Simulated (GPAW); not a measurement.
# How IrO2 absorbs and reflects light, part 2 of 2

Aim: the dielectric function of IrO2, and the optical constants that follow from it. The cell comes from an older database entry, whose edges can differ from later determinations, mostly by under a per cent.

GPAW 26.7.0; DFT, PBE, plane-wave PAW (GPAW data sets), scalar-relativistic, RPA, optical limit.

So far. Step 2 (Ground state): There are states at the Fermi level within the smearing, so the occupations stay smeared and the carriers get a Drude term.

**4. Dielectric function, RPA**

Transitions between filled and empty bands, summed over the zone, give the optical response, so mesh, band count and broadening shape it.

The induced potential is part of this response.

This step: DFT, PBE, plane-wave PAW (GPAW data sets), scalar-relativistic, RPA, optical limit (GPAW 26.7.0).

File df.py:

```python
from gpaw.response.df import DielectricFunction

df = DielectricFunction('full.gpw', frequencies={'type': 'nonlinear', 'domega0': 0.03, 'omega2': 8},
                        ecut=50,
                        eta=0.15,
                        nbands=58,
                        rate=0.05,
                        txt='df.txt')
for direction in ['x', 'z']:
    df.get_dielectric_function(xc='RPA', direction=direction, filename=f'df_{direction}.csv')
```

On the command line:

```console
$ OMP_NUM_THREADS=1 python df.py
```

Numbers of over 12 decimals in the logs are rounded to 6 here.

The log of the run:

```text
Using integrator: PointIntegrator
NonLinearFrequencyDescriptor(from 0.000 to 82.780 eV, 523 points)
Nonperiodic BCs:  [False False False]
Using integrator: PointIntegrator
NonLinearFrequencyDescriptor(from 0.000 to 82.780 eV, 523 points)
Nonperiodic BCs:  [False False False]
Using integrator: PointIntegrator

Calculating chi0 body with:
    Ground state adapter containing:
    Number of spins: 1
    Number of kpoints: 1400
    Number of irreducible kpoints: 248
    Number of completely occupied states: 25
    Number of partially occupied states: 28

    Linear response parametrization:
    q_c: [0.0, 0.0, 0.0]
    Number of frequency points: 523
    Planewave cutoff: 50.0
    Number of bands: 58
    Number of planewaves: 47
    Broadening (eta): 0.15

Integrating chi0 body.

Symmetries of q_c:
    Direct symmetries (Uq -> q): 8
    Indirect symmetries (TUq -> q): 0
In total 8 allowed symmetries.

248 groups of equivalent kpoints. 82.285714% reduction.

Integral kind: spectral function

Calculating chi0 optical extensions with:
    Ground state adapter containing:
    Number of spins: 1
    Number of kpoints: 1400
    Number of irreducible kpoints: 248
    Number of completely occupied states: 25
    Number of partially occupied states: 28

    Linear response parametrization:
    Number of frequency points: 523
    Planewave cutoff: 50.0
    Number of bands: 58
    Number of planewaves: 47
    Broadening (eta): 0.15
Integrating chi0 head and wings.

Symmetries of q_c:
    Direct symmetries (Uq -> q): 8
    Indirect symmetries (TUq -> q): 0
In total 8 allowed symmetries.

248 groups of equivalent kpoints. 82.285714% reduction.

Integral kind: spectral function wings

Calculating drude chi0 with:
    Number of frequency points:523
    Plasma frequency decay rate: 0.05 eV

    Ground state adapter containing:
    Number of spins: 1
    Number of kpoints: 1400
    Number of irreducible kpoints: 248
    Number of completely occupied states: 25
    Number of partially occupied states: 28

Symmetries of q_c:
    Direct symmetries (Uq -> q): 8
    Indirect symmetries (TUq -> q): 0
In total 8 allowed symmetries.

248 groups of equivalent kpoints. 82.285714% reduction.

Integral kind: intraband
Plasma frequency:
[[3.77-0.j   0.  +0.01j 0.  +0.j  ]
 [0.  +0.01j 3.77-0.j   0.  +0.j  ]
 [0.  +0.j   0.  +0.j   2.91+0.j  ]]
```

It took 2 min on 1 thread of Arm Neoverse V1, shared host; peak memory 0.32 GiB.

The Im ε has structure finer than the step of the table below, so its rows give means over 0.25 eV, whole bins alone (the curve runs from 0.305 to 14.0 eV). Peaks (eV: height): E ∥ x 3.220: 6.05, 4.607: 5.04, 7.097: 6.75; E ∥ z 6.177: 8.94, 7.210: 8.20.

Sum at mesh points, not converged in k. The Im ε by photon energy; means over each step:

```
photon energy (eV)  E ∥ x  E ∥ z
              0.50   18.9   25.1
              0.75   8.26   16.5
              1.00   5.47   9.85
              1.25   4.16   7.92
              1.50   3.40   6.98
              1.75   2.96   5.17
              2.00   2.35   3.45
              2.25   2.15   2.57
              2.50   2.89   2.01
              2.75   4.57   1.91
              3.00   5.66   2.27
              3.25   5.94   2.78
              3.50   5.16   3.40
              3.75   5.01   3.88
              4.00   4.17   3.97
              4.25   4.14   4.38
              4.50   4.82   4.53
              4.75   4.84   5.56
              5.00   4.73   6.84
              5.25   4.61   7.60
              5.50   4.61   7.40
              5.75   4.30   7.28
              6.00   4.43   7.76
              6.25   4.53   8.69
              6.50   4.90   7.90
              6.75   5.68   7.58
              7.00   6.48   7.21
              7.25   6.40   7.96
              7.50   5.73   6.86
              7.75   4.54   6.08
              8.00   3.48   5.37
              8.25   2.81   4.46
              8.50   2.75   4.03
              8.75   2.95   3.89
              9.00   3.06   4.07
              9.25   2.60   3.94
              9.50   2.14   3.51
              9.75   1.87   3.28
             10.00   1.76   2.71
             10.25   1.77   2.33
             10.50   1.73   2.08
             10.75   1.77   1.95
             11.00   1.93   1.85
             11.25   2.00   1.78
             11.50   2.09   1.78
             11.75   2.23   1.71
             12.00   2.21   1.66
             12.25   2.22   1.72
             12.50   2.11   1.60
             12.75   1.94   1.46
             13.00   1.82   1.34
             13.25   1.78   1.24
             13.50   1.71   1.18
             13.75   1.73   1.19
```

Values under 1 per cm are given as 1; sum at mesh points, not converged in k. Table of absorption coefficient by photon energy:

```
photon energy (eV)  E ∥ x (1/cm)  E ∥ z (1/cm)
             0.492         3.5e5         2.3e5
             1.010         2.9e5         2.6e5
             1.486         2.0e5         2.7e5
             1.985         1.3e5         2.1e5
             2.508         1.5e5         1.2e5
             3.018         3.4e5         1.4e5
             3.510         4.1e5         2.3e5
             3.980         4.2e5         3.0e5
             4.516         5.0e5         3.7e5
             4.981         5.8e5         5.9e5
             5.515         6.4e5         7.8e5
             6.021         6.6e5         9.0e5
             6.494         7.5e5         1.1e6
             6.985         1.1e6         1.2e6
             7.496         1.3e6         1.5e6
             8.026         1.2e6         1.5e6
             8.516         9.6e5         1.3e6
             9.023         1.1e6         1.4e6
             9.483         1.0e6         1.4e6
            10.026         8.1e5         1.4e6
            10.519         7.7e5         1.2e6
            11.029         8.3e5         1.1e6
            11.479         9.0e5         1.1e6
            12.023         1.0e6         1.0e6
            12.504         1.1e6         1.1e6
            13.000         1.0e6         9.3e5
            13.512         9.9e5         7.8e5
```

Sum at mesh points, not converged in k. Table of loss function −Im 1/ε at q → 0 by energy loss; read off at these points:

```
energy loss (eV)    E ∥ x   E ∥ z
            0.50  0.00702  0.0304
            1.00   0.0663  0.0955
            1.50    0.295   0.139
            2.00    0.175   0.238
            2.50   0.0648   0.105
            3.00   0.0921  0.0580
            3.50    0.135  0.0620
            4.00    0.156  0.0690
            4.50    0.123  0.0659
            5.00    0.147  0.0718
            5.50    0.161  0.0938
            6.00    0.156  0.0942
            6.50    0.141   0.119
            7.00    0.137   0.133
            7.50    0.172   0.146
            8.00    0.273   0.177
            8.39    0.371   0.232
            8.50    0.359   0.242
            9.00    0.323   0.242
            9.50    0.468   0.270
            9.89    0.533   0.292
           10.00    0.523   0.321
           10.50    0.466   0.448
           11.00    0.377   0.534
           11.50    0.359   0.559
           12.00    0.382   0.587
           12.50    0.425   0.616
           13.00    0.471   0.686
           13.25    0.467   0.688
           13.34    0.473   0.674
           13.50    0.466   0.618
```

Sum at mesh points, not converged in k. The Im ε, E ∥ x by photon energy; read off at these points:

```
photon energy (eV)  without local fields  with local fields
              0.50                  17.3               17.3
              1.00                  5.42               5.41
              1.50                  3.37               3.38
              2.00                  2.31               2.33
              2.50                  2.87               2.83
              3.00                  5.66               5.68
              3.22                  5.99               6.05
              3.50                  5.00               5.05
              4.00                  4.08               4.08
              4.50                  4.95               4.86
              4.61                  5.11               5.04
              5.00                  4.91               4.78
              5.50                  4.78               4.65
              6.00                  4.56               4.42
              6.50                  5.13               4.88
              7.00                  6.66               6.50
              7.10                  6.87               6.74
              7.50                  5.77               5.78
              8.00                  3.47               3.46
              8.50                  2.97               2.76
              8.89                  3.28               3.15
              9.00                  3.23               3.10
              9.50                  2.20               2.14
             10.00                  1.83               1.74
             10.50                  1.95               1.72
             11.00                  2.34               1.93
             11.50                  2.46               2.09
             11.71                  2.53               2.23
             12.00                  2.33               2.19
             12.50                  2.18               2.12
             13.00                  1.91               1.81
             13.50                  1.90               1.71
```

The reflectivity at normal incidence has structure finer than the step of the table below, so its rows give means over 0.5 eV, whole bins alone (the curve runs from 0.305 to 14.0 eV). Peaks (eV: height): E ∥ x 3.22: 27.0, 7.67: 35.6, 9.15: 24.5, 12.42: 14.4; E ∥ z 7.38: 38.7, 9.89: 35.0.

Sum at mesh points, not converged in k. Table of reflectivity at normal incidence by photon energy; means over each step:

```
photon energy (eV)  E ∥ x (%)  E ∥ z (%)
               1.0       67.5       50.5
               1.5       28.1       34.3
               2.0       13.9       19.6
               2.5       20.3       14.2
               3.0       26.3       19.1
               3.5       24.7       22.7
               4.0       21.3       23.9
               4.5       22.8       25.8
               5.0       22.6       30.0
               5.5       22.2       30.8
               6.0       21.7       31.9
               6.5       23.5       34.3
               7.0       29.8       33.9
               7.5       34.4       38.1
               8.0       31.6       37.5
               8.5       21.5       32.5
               9.0       23.2       30.5
               9.5       20.6       32.8
              10.0       13.4       33.7
              10.5       10.8       28.0
              11.0       10.8       22.0
              11.5       12.0       18.1
              12.0       13.6       15.5
              12.5       14.0       15.1
              13.0       12.2       11.8
              13.5       10.7       7.70
```

At chosen wavelengths:

```
wavelength (nm)   n x    k x  R (%) x  1/α x   n z    k z  R (%) z  1/α z
           1550  0.92  3.955     81.0  31 nm  1.98  3.506     62.6  35 nm
           1064  1.03  2.255     55.3  38 nm  1.95  2.211     42.6  38 nm
            800  1.38  1.213     22.7  53 nm  1.95  1.779     34.3  36 nm
            633  1.75  0.692     12.9  73 nm  1.63  1.108     20.0  45 nm
            450  2.67  0.869     25.0  41 nm  2.28  0.412     16.6  87 nm
            405  2.55  1.139     26.6  28 nm  2.49  0.475     19.7  68 nm
            365  2.24  1.239     25.6  23 nm  2.63  0.609     22.4  48 nm
```

A polished face would reflect 15 % of daylight and look faintly violet (CIE x = 0.293, y = 0.290 under D65).

**5. Summary of results**

What this shows: At this level (PBE, RPA) IrO2 is a metal. The mesh is too coarse to trust the carriers' weight, the reflectivity or the colour to better than tens of per cent. A polished face would reflect 15 % of daylight and look faintly violet (CIE x = 0.293, y = 0.290 under D65). The carriers' damping of 0.05 eV is typed, not computed; it shapes the response at the lowest energies. The run has no spin polarisation; magnetic order or correlation, untested here, could change the spectrum. Spin-orbit coupling is left out although heavy atoms are present. In this version of GPAW the matrix elements of the optical limit are incomplete, which can lower ε − 1 by up to a tenth where first-row anions or d states rule, and shift it by more in d metals. GPAW's carrier term has the form −ωp²/(ω + i·rate)², which damps like twice the rate and fails at low energy, so the curves leave the lowest energies out. The sum runs over mesh points 0.14 Å⁻¹ apart with no interpolation, so peaks are partly noise of the mesh, and the Drude plasma energy, a sum over the Fermi surface, isn't converged.

[Machine, clock and banner lines and Python warnings are left out of the logs.]

[Logs are printed without paths, hosts, clocks, repeated set-up lines and the standing remarks that a program may print on its own settings, such as how far it seeks lower states.]

[Hosts, paths, dates, database ids (printed as entryN), source tags and the programs' standing remarks are cut or masked in the printed files.]
